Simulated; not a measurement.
# Quasiparticle gap of CuBiSeO (P4/nmm), part 2 of 2

Aim: the quasiparticle gap of CuBiSeO (P4/nmm), starting from r2SCAN.

r2SCAN, then G0W0 on it, plane waves, PAW. Known limits of the many-body steps: finite bands, screening cutoff and k mesh; no spin-orbit coupling in G0W0; band order with spin-orbit coupling not checked; d shells not analysed.

So far. Step 3 (The r2SCAN band structure): Over mesh and path the gap is 0.551 eV, from k = (0.167, 0.167, 0.000) to k = (0.000, 0.000, 0.500). The least direct gap found is 0.637 eV, at k = (0.000, 0.000, 0.500).

In doubt: one-shot GW on d or f shells is unsure (step 4), so the values of those runs are not to be relied on; masses and optical values from hybrid runs of this build are listed as unsure (in some of the runs), which bears on the screening that GW takes from such a start.

## Step 4: The quasiparticle correction

G0W0 replaces the xc potential by a self-energy built once from the orbitals of the start. Levels are corrected in the window of bands that the input names, at points of the mesh.

This step: G0W0 on r2SCAN, plane waves, PAW; PAW set soft_1.

The input, input.yaml:

```yaml
crystal:
  lattice:
    - [3.9221, 0.0, 0.0]
    - [0.0, 3.9221, 0.0]
    - [0.0, 0.0, 8.9133]
  atoms:
    - { symbol: Cu, position: [0.0, 0.0, 0.5] }
    - { symbol: Cu, position: [0.5, 0.5, 0.5] }
    - { symbol: Bi, position: [0.0, 0.5, 0.8600640328] }
    - { symbol: Bi, position: [0.5, 0.0, 0.1399359672] }
    - { symbol: Se, position: [0.5, 0.0, 0.6731283907] }
    - { symbol: Se, position: [0.0, 0.5, 0.3268716093] }
    - { symbol: O, position: [0.5, 0.5, 0.0] }
    - { symbol: O, position: [0.0, 0.0, 0.0] }
kpoints:
  mp_grid: { grid: [4, 4, 2] }
hamiltonian:
  xc: r2scan
  pseudopotentials: { kind: paw, paw: { folder: soft_1 } }
scf:
  occupations: { method: fixed }
gw:
  n_empty_bands: 880
  ecut_chi: 200.0
  qp_bands: [v2, c2]
  qp_kpoints: band_edges
  screening: { model: contour_deformation }
```

On the command line:

```sh
$ dft run input.yaml --threads 24 --pin off --max-ram 82944MiB --backend cuda --events-out ev --progress --plain --runs-dir out --devices 1 --max-vram 78GiB
```

Numbers of over 12 decimals in the logs are rounded to 6 here.

The log of the run:

```text
GPUs: using 1 of 1 available (devices: 1).
[...]
Crystal: 8 atoms, lattice volume = 137.112 Å³
Basis set: ecut = 500 eV, 3465 PW (Γ), exchange–correlation on 120×120×288 points (64 copies of the dense FFT grid, shifted against one another)
Bands: 68, of which v1, the nominal top of the filled ones, is band 56 counted from 1 (55 counted from 0)
Symmetry: 16 space group operations
[...]
k-points: 12 of 32
[...]
SCF iter   1: F=—  HF=-50190.386238 eV  |F-HF|=—  |Δ(HF+E_count)|=         —  Δρ=1.01e-1  dr2=4.84e1  dr2_τ=1.03e-1  ethr=3.10e-3  ⟨swp⟩=4.8  Hψ=2478  notcnv=0  defer=115
[...]
SCF iter   6: F=—  HF=-50183.141628 eV  |F-HF|=—  |Δ(HF+E_count)|=   1.81e-2  Δρ=3.64e-3  dr2=2.38e-2  dr2_τ=4.04e-4  ethr=8.47e-5  ⟨swp⟩=2.2  Hψ=1085  notcnv=0  defer=120
[...]
SCF iter  10: F=—  HF=-50183.140519 eV  |F-HF|=—  |Δ(HF+E_count)|=   2.05e-5  Δρ=5.74e-5  dr2=3.80e-6  dr2_τ=6.16e-8  ethr=6.23e-8  ⟨swp⟩=2.0  Hψ=944  notcnv=0  defer=67
[...]
SCF 1 converged in 12 iterations: F = -50183.140519 eV  dr2 = 4.51e-8
[...]
SCF converged after 12 iterations
[...]
--- G₀W₀: contour deformation, 8 samples at zero and on the imaginary axis and 1 off it, 32 q-points, 880 empty bands' worth ---
  eigenvalues of the whole cell's RPA ε∞ on this k-mesh (on a slab, of 1 + 4πα/V) = 11.3454, 19.8177, 19.8177; static W/v taken at q = 0 is 0.057396
  gw.qp_kpoints: band_edges: 10 of 12 stored k-points solved, in 1 pass; an edge of the gap read off the rows below is read off those points alone
    valence top: of the k-points left out ik 8 came nearest to being solved in a further pass, in band 56 (counted from 1, as in the quasiparticle table): it holds the edge there only if its correction is more favourable than any solved in that band by at least 0.751 eV; those differ by 0.189 eV
    conduction bottom: of the k-points left out ik 11 came nearest to being solved in a further pass, in band 57 (counted from 1, as in the quasiparticle table): it holds the edge there only if its correction is more favourable than any solved in that band by at least 1.398 eV; those differ by 0.160 eV
    ik  band        ε_KS         Σx   Σc(E_QP)       V_xc       Z   E_QP_lin       E_QP  E_QP is
     0    55     11.8481   -30.9947     4.5179   -26.4093  0.6928    11.7804    11.7807  root
     0    56     11.8481   -30.9947     4.5179   -26.4093  0.6928    11.7804    11.7807  root
     0    57     12.8093   -11.4220    -3.5697   -14.9672  0.7687    12.7848    12.7848  root
     0    58     13.4583   -10.7809    -3.7172   -14.4525  0.7649    13.4129    13.4127  root
     1    55     12.1668   -31.8015     4.5532   -27.1929  0.6973    12.1112    12.1114  root
     1    56     12.1668   -31.8015     4.5532   -27.1929  0.6973    12.1112    12.1114  root
     1    57     12.7858    -9.6906    -3.9592   -13.5600  0.7751    12.6965    12.6961  root
     1    58     12.9063   -15.8924    -2.5739   -18.5212  0.7534    12.9613    12.9612  root
     2    55     11.8531   -32.6106     4.7530   -27.8141  0.6903    11.8095    11.8096  root
     2    56     12.0166   -31.3799     4.5341   -26.7757  0.6958    11.9462    11.9465  root
     2    57     14.0265   -11.7236    -3.7552   -15.5210  0.7579    14.0687    14.0686  root
     2    58     14.4486   -10.9180    -4.0917   -15.0559  0.7583    14.4948    14.4947  root
     3    55     11.6777   -32.3677     4.7864   -27.5237  0.6869    11.6200    11.6202  root
     3    56     12.1979   -31.7779     4.5476   -27.1677  0.6982    12.1351    12.1353  root
     3    57     14.2009   -10.9376    -3.9424   -14.8980  0.7575    14.2189    14.2189  root
     3    58     14.3928   -13.5077    -3.5497   -17.1842  0.7487    14.5205    14.5196  root
     4    55     11.9510   -32.9056     4.9723   -27.8725  0.6902    11.8900    11.8902  root
     4    56     11.9510   -32.9056     4.9723   -27.8725  0.6902    11.8900    11.8902  root
     4    57     14.4679   -11.3649    -3.9319   -15.3531  0.7533    14.5243    14.5241  root
     4    58     14.4679   -11.3649    -3.9319   -15.3531  0.7533    14.5243    14.5241  root
     5    55     11.9320   -32.7690     4.9542   -27.7505  0.6902    11.8674    11.8676  root
     5    56     11.9320   -32.7690     4.9542   -27.7505  0.6902    11.8674    11.8676  root
     5    57     14.3119   -11.1499    -3.8969   -15.0674  0.7578    14.3325    14.3324  root
     5    58     14.3119   -11.1499    -3.8969   -15.0674  0.7578    14.3325    14.3324  root
     6    55     11.4826   -34.5141     5.6493   -28.8208  0.6742    11.4386    11.4387  root
     6    56     11.8450   -32.8462     4.7401   -28.0693  0.6898    11.8081    11.8082  root
     6    57     13.9346   -12.5395    -3.5329   -16.1088  0.7594    13.9710    13.9709  root
     6    58     14.6530   -12.0502    -3.6811   -15.8256  0.7507    14.7478    14.7473  root
     7    55     11.2929   -36.6241     6.2125   -30.4042  0.6601    11.2856    11.2856  root
     7    56     11.9402   -34.0905     5.0670   -28.9975  0.6875    11.9142    11.9142  root
     7    57     13.7689   -12.0063    -3.4066   -15.3952  0.7627    13.7512    13.7512  root
     7    58     14.8911   -11.2270    -4.0326   -15.3349  0.7489    14.9666    14.9663  root
     9    55     11.4878   -39.0628     6.6237   -32.4928  0.6590    11.5413    11.5415  root
     9    56     11.4878   -39.0628     6.6237   -32.4928  0.6590    11.5413    11.5415  root
     9    57     13.8086   -12.8232    -3.2232   -16.0836  0.7574    13.8459    13.8458  root
     9    58     13.8086   -12.8232    -3.2232   -16.0836  0.7574    13.8459    13.8458  root
    10    55     11.0444   -43.6149     7.9920   -35.7419  0.6303    11.1623    11.1633  root
    10    56     11.0444   -43.6149     7.9920   -35.7419  0.6303    11.1623    11.1633  root
    10    57     13.1656   -14.7349    -2.7662   -17.5710  0.7553    13.2358    13.2356  root
    10    58     13.1656   -14.7349    -2.7662   -17.5710  0.7553    13.2358    13.2356  root
```

Run time: 25 s. Hardware: 1 × NVIDIA GB200 (shared by 2 runs) with 24 threads of Arm Neoverse V2, shared host; peak memory 3.9 GiB.

This step gave:

```yaml
bands_summed: 936
rpa_eps_infinity_on_this_mesh_eigenvalues: 11.35, 19.82, 19.82
plane_waves_in_the_screening_matrix: 905
q_points_in_the_mesh: 32
g0w0_gap_over_the_corrected_points: 0.5607 eV
k_of_the_valence_top: 0, 0.25, -0.5
k_of_the_conduction_bottom: 0, 0, -0.5
starting_gap_on_the_mesh: 0.5878 eV
z_at_the_valence_top: 0.6982
z_at_the_conduction_bottom: 0.7751
least_direct_g0w0_gap_over_the_corrected_points: 0.5847 eV
```

Over 10 of 12 irreducible mesh points the G0W0 gap is 0.561 eV, from k = (0.000, 0.250, -0.500) to k = (0.000, 0.000, -0.500). The r2SCAN gap of this run on the mesh is 0.588 eV. The two states that bound the G0W0 gap lie that far apart at the start, so the correction of the gap is 0.561 − 0.588 = −0.027 eV. The start of this run differs from the step before in mesh (6×6×4 and 4×4×2).

Labels follow the order of the start: v1 is the top filled band, c1 the lowest empty one; levels that stay degenerate share a row, the window can cut a multiplet, doubted levels are not marked in this list, bands outside the window were not corrected, and the list may be a part of the corrected levels. The levels before and after the correction (eV, zero at the valence-band top of each column):

|  | conduction bottom | valence top |
| --- | --- | --- |
| Kohn-Sham | 0.59 | 0.00 |
| G0W0 | 0.56 | 0.00 |

|  | level | occupation | energy (eV) |
| --- | --- | --- | --- |
| Kohn-Sham | (0 0 -0.5) v2-v1 | 2 | -0.031 |
| Kohn-Sham | (0 0 -0.5) c1 | 0 | 0.588 |
| Kohn-Sham | (0 0 -0.5) c2 | 0 | 0.708 |
| Kohn-Sham | (0 0.25 -0.5) v2 | 2 | -0.520 |
| Kohn-Sham | (0 0.25 -0.5) v1 | 2 | 0.000 |
| Kohn-Sham | (0 0.25 -0.5) c1 | 0 | 2.003 |
| Kohn-Sham | (0 0.25 -0.5) c2 | 0 | 2.195 |
| G0W0 | (0 0 -0.5) v2-v1 | 2 | -0.024 |
| G0W0 | (0 0 -0.5) c1 | 0 | 0.561 |
| G0W0 | (0 0 -0.5) c2 | 0 | 0.826 |
| G0W0 | (0 0.25 -0.5) v2 | 2 | -0.515 |
| G0W0 | (0 0.25 -0.5) v1 | 2 | 0.000 |
| G0W0 | (0 0.25 -0.5) c1 | 0 | 2.084 |
| G0W0 | (0 0.25 -0.5) c2 | 0 | 2.384 |

The parts of the quasiparticle energy for the two states that bound the G0W0 gap, in eV on the run's own scale (QP = start + Σx + Σc − Vxc, with Σc at the quasiparticle energy):

| edge | k | band | start | Σx | Σc | Vxc | Z | QP |
| --- | --- | --- | --- | --- | --- | --- | --- | --- |
| valence top | (0.000, 0.250, -0.500) | 56 | 12.198 | −31.778 | 4.548 | −27.168 | 0.698 | 12.135 |
| conduction bottom | (0.000, 0.000, -0.500) | 57 | 12.786 | −9.691 | −3.959 | −13.560 | 0.775 | 12.696 |

## Step 5: Spin-orbit coupling in r2SCAN

This run has two-component orbitals with spin-orbit coupling.

This step: DFT, r2SCAN with spin-orbit coupling, plane waves, PAW; PAW set soft_1.

The input, input.yaml:

```yaml
crystal:
  lattice:
    - [3.9221, 0.0, 0.0]
    - [0.0, 3.9221, 0.0]
    - [0.0, 0.0, 8.9133]
  atoms:
    - { symbol: Cu, position: [0.0, 0.0, 0.5] }
    - { symbol: Cu, position: [0.5, 0.5, 0.5] }
    - { symbol: Bi, position: [0.0, 0.5, 0.8600640328] }
    - { symbol: Bi, position: [0.5, 0.0, 0.1399359672] }
    - { symbol: Se, position: [0.5, 0.0, 0.6731283907] }
    - { symbol: Se, position: [0.0, 0.5, 0.3268716093] }
    - { symbol: O, position: [0.5, 0.5, 0.0] }
    - { symbol: O, position: [0.0, 0.0, 0.0] }
kpoints:
  mp_grid: { grid: [6, 6, 4] }
  band_path:
    path:
      - [0.0, 0.0, 0.0]
      - [0.0, 0.5, 0.0]
      - [0.5, 0.5, 0.0]
      - [0.0, 0.0, 0.5]
      - [0.0, 0.5, 0.5]
      - [0.5, 0.5, 0.5]
      - [0.1666666667, 0.1666666667, 0.0]
    npoints: 1
hamiltonian:
  xc: r2scan
  pseudopotentials: { kind: paw_fr, paw: { folder: soft_1 } }
scf:
  occupations: { method: fermi_dirac, width: 0.02 }
  n_extra_bands: 12
magnetization:
  noncollinear: true
  spin_orbit: true
output:
  eigenvalues: true
  forces: true
  stress: true
```

The log of the run:

```text
[...]
GPUs: using 1 of 1 available (devices: 1).
[...]
non-collinear run that drives no moment, with spin-orbit: no starting moment large enough to seed its density (crystal.atoms[].spin), no starting occupations that ask for one, no magnetisation constraint and no magnetic field, so the semilocal B_xc is pinned to zero
concurrent solve slots: 15 of 24 are kept, ahead of what memory takes: no pass of the eigensolver takes more rounds on 15
[...]
Crystal: 8 atoms, lattice volume = 137.112 Å³
Basis set: ecut = 500 eV, 3465 PW (Γ), exchange–correlation on 120×120×288 points (64 copies of the dense FFT grid, shifted against one another)
Bands: 124, of which v1, the nominal top of the filled ones, is band 112 counted from 1 (111 counted from 0)
Symmetry: 16 space group operations + 16 with time reversal
[...]
k-points: 30 of 144
Projection manifold: j_resolved (fully-relativistic pseudo-atomic orbitals)
[...]
SCF iter   1: F=—  HF=-50111.855834 eV  |F-HF|=—  |Δ(HF+E_count)|=         —  Δρ=1.04e-1  dr2=5.02e1  dr2_τ=3.18e-2  dr2_m=0.00e0 (ungated)  ethr=3.10e-3  |M|=0.00e0 ∫|m|=0.00e0 μB  |m|>n=0.0e0 m-floor=0.0e0 τ_xc=0.0e0  β_m=0.30  ⟨swp⟩=6.9  Hψ=9030  notcnv=0
[...]
spin=Noncollinear: Resta preconditioning applied to the charge; magnetization (m_x, m_y, m_z) channels mix plain (no charge-response kernel on spin).
[...]
SCF 1 converged in 13 iterations: F = -50104.460005 eV  dr2 = 5.35e-8
[...]
SCF converged after 13 iterations
[...]
```

Elapsed: 3.6 s, on 1 × NVIDIA GB200 (shared by 2 runs) with 24 threads; peak memory 1.6 GiB; 20 s of CPU time.

This step gave:

- pressure: 1.226 GPa
- gap: 0.2228 eV
- valence top at: Z
- conduction bottom at: Z
- least direct gap: 0.2228 eV

Over mesh and listed points the gap is 0.223 eV, direct, at k = (0.000, 0.000, 0.500). r2SCAN+SOC against r2SCAN: 0.223 − 0.551 = −0.328 eV. Mesh, set of files and cutoff are the same, but the valence top lies at another k point, so this need not be the shift of one pair of states. The spin-orbit run sees mesh and listed points alone, so its gap is an upper bound: the coupling can move an edge off these points, and the change over the zone, its sign included where it is small, is not known.

## Step 6: The runs together

Each gap is the least one over the points named; times are wall times on shared hosts, not benchmarks. A G0W0 time includes the run's own self-consistent start. Runs with listed points see these and the mesh alone, so an edge that moves elsewhere is missed. Rows marked * are further runs, not shown as steps, whose inputs differ from the G0W0 step on the same start in the columns given; solver thresholds can differ too. Symmetry makes (0.000, 0.000, 0.500) and (0.000, 0.000, -0.500) one point.

| level | mesh | files, cutoff | bands summed, screening | points | gap (eV) | valence top | conduction bottom | least direct gap (eV) | time |
| --- | --- | --- | --- | --- | --- | --- | --- | --- | --- |
| r2SCAN | 6×6×4 | soft_1 PAW, 500 eV | - | mesh and path | 0.551 | (0.167, 0.167, 0.000) | (0.000, 0.000, 0.500) | 0.637 | 3 s |
| r2SCAN+SOC | 6×6×4 | soft_1 PAW, 500 eV | - | mesh and listed points | 0.223 | (0.000, 0.000, 0.500) | (0.000, 0.000, 0.500) | 0.223 | 3.6 s |
| G0W0@r2SCAN* | 4×4×2 | soft_1 PAW, 500 eV | 200, 60 eV | 10 of 12 irreducible mesh points | 0.933 | (0.000, 0.250, -0.500) | (0.000, 0.000, -0.500) | 0.965 | 4.1 s |
| G0W0@r2SCAN* | 4×4×2 | soft_1 PAW, 500 eV | 465, 120 eV | 10 of 12 irreducible mesh points | 0.618 | (0.000, 0.250, -0.500) | (0.000, 0.000, -0.500) | 0.643 | 12 s |
| G0W0@r2SCAN | 4×4×2 | soft_1 PAW, 500 eV | 936, 200 eV | 10 of 12 irreducible mesh points | 0.561 | (0.000, 0.250, -0.500) | (0.000, 0.000, -0.500) | 0.585 | 25 s |
| G0W0@r2SCAN* | 4×4×2 | soft_1 PAW, 500 eV | 465, 120 eV, plasmon pole | 10 of 12 irreducible mesh points | 0.546 | (0.000, 0.250, -0.500) | (0.000, 0.000, -0.500) | 0.572 | 5.9 s |

## Step 7: Outcome

* r2SCAN gap over mesh and path: 0.551 eV, from k = (0.167, 0.167, 0.000) to k = (0.000, 0.000, 0.500)
* G0W0@r2SCAN gap over 10 of 12 irreducible mesh points: 0.561 eV, from k = (0.000, 0.250, -0.500) to k = (0.000, 0.000, -0.500)
* r2SCAN+SOC gap over mesh and listed points: 0.223 eV
* GW settings: 4×4×2 mesh, 880 empty bands, screening to 200 eV, PAW set soft_1 files
* known limits: finite bands, screening cutoff and k mesh; no spin-orbit coupling in G0W0; band order with spin-orbit coupling not checked; d shells not analysed

What this shows: Over 10 of 12 irreducible mesh points the G0W0 gap is 0.561 eV, from k = (0.000, 0.250, -0.500) to k = (0.000, 0.000, -0.500). The r2SCAN gap of this run on the mesh is 0.588 eV. The two states that bound the G0W0 gap lie that far apart at the start, so the correction of the gap is 0.561 − 0.588 = −0.027 eV. The valence state moves by 12.135 − 12.198 = −0.063 eV and the conduction state by 12.696 − 12.786 = −0.090 eV, on the run's own scale; with 200 bands the edge states move by +0.005 and +0.350 eV, so the split between the edges depends on the bands and cutoff. Over mesh and path, r2SCAN puts the valence top at k = (0.167, 0.167, 0.000), where no G0W0 correction was computed. The G0W0 gap over the whole zone is therefore not known from this run; at its settings it can only be equal to or under the 0.561 eV found, and no correction is carried over from another point. For the start itself the gap is 0.551 eV over mesh and path and 0.588 eV on the mesh of the G0W0 run, in runs that differ in mesh (6×6×4 and 4×4×2). From 200 bands and 60 eV to 936 bands and 200 eV the gap moves by 0.561 − 0.933 = −0.372 eV (rung by rung 0.933, 0.618, 0.561 eV); bands and screening cutoff rise together, so their parts are not told apart. A line in one over the bands through the two highest rungs gives 0.561 + (0.561 − 0.618) × 465 / (936 − 465) = 0.505 eV, and through the pair below 0.618 + (0.618 − 0.933) × 200 / (465 − 200) = 0.380 eV. The two differ by 0.125 eV, not under the 0.030 eV asked, so the law does not hold well over these rungs and the limit is not known. With the plasmon pole model in place of the contour deformation model and all else as in the G0W0@r2SCAN row with 465 bands, the gap differs by 0.546 − 0.618 = −0.072 eV. G0W0 on other starts in this series, not shown as steps and not all at these settings: 0.935 eV on HSE06 (4×4×2, soft_1 PAW, 465 bands, 120 eV). r2SCAN+SOC against r2SCAN: 0.223 − 0.551 = −0.328 eV. Mesh, set of files and cutoff are the same, but the valence top lies at another k point, so this need not be the shift of one pair of states. The spin-orbit run sees mesh and listed points alone, so its gap is an upper bound: the coupling can move an edge off these points, and the change over the zone, its sign included where it is small, is not known. What spin-orbit coupling does to the G0W0 levels was not computed, so no sum with the G0W0 gap is formed. The G0W0 runs are scalar-relativistic. With heavy atoms and a narrow start gap, spin-orbit coupling can change the order of the bands at the edges; the order was not checked, and the scalar-relativistic G0W0 gap may be a model value. One-shot GW is known to converge slowly in bands for compounds with shallow d shells. The cell holds Cu; the filling of the d shell and its place against the gap were not analysed here. No pair of G0W0 runs that differ in the mesh alone is shown (4×4×2 is a supercell whose nearest images lie 16 Å apart), so the error from the mesh is not known here. G0W0 is shown with one set of atomic data (soft_1 PAW), so the error from the files is not known here.

[Paths, hosts, dates, memory and timing lines, banners, echoed tables and standing remarks are left out of the program output.]

[Logs are printed without paths, hosts, clocks, repeated set-up lines and the standing remarks that a program may print on its own settings, such as how far it seeks lower states.]

[Runs of the session that timed out or met a known fault of the program may be left out.]

[Cells called generated may have been cut or substituted from an entry of the Crystallography Open Database or the Materials Project.]

[Hosts, paths, dates, database ids (printed as entryN), source tags and the programs' standing remarks are cut or masked in the printed files.]

[Where an RPA ε∞ is given, it is that of the G0W0 mesh and is not shown converged in it. Names of k-points follow the symmetry that the program found, which can be lower than the space group named. Band edges on a path are those of the sampled points; other points can move an edge, and change direct to indirect where valleys lie close.]

[Hybrid gaps are those of their k-mesh and are not shown converged in it.]
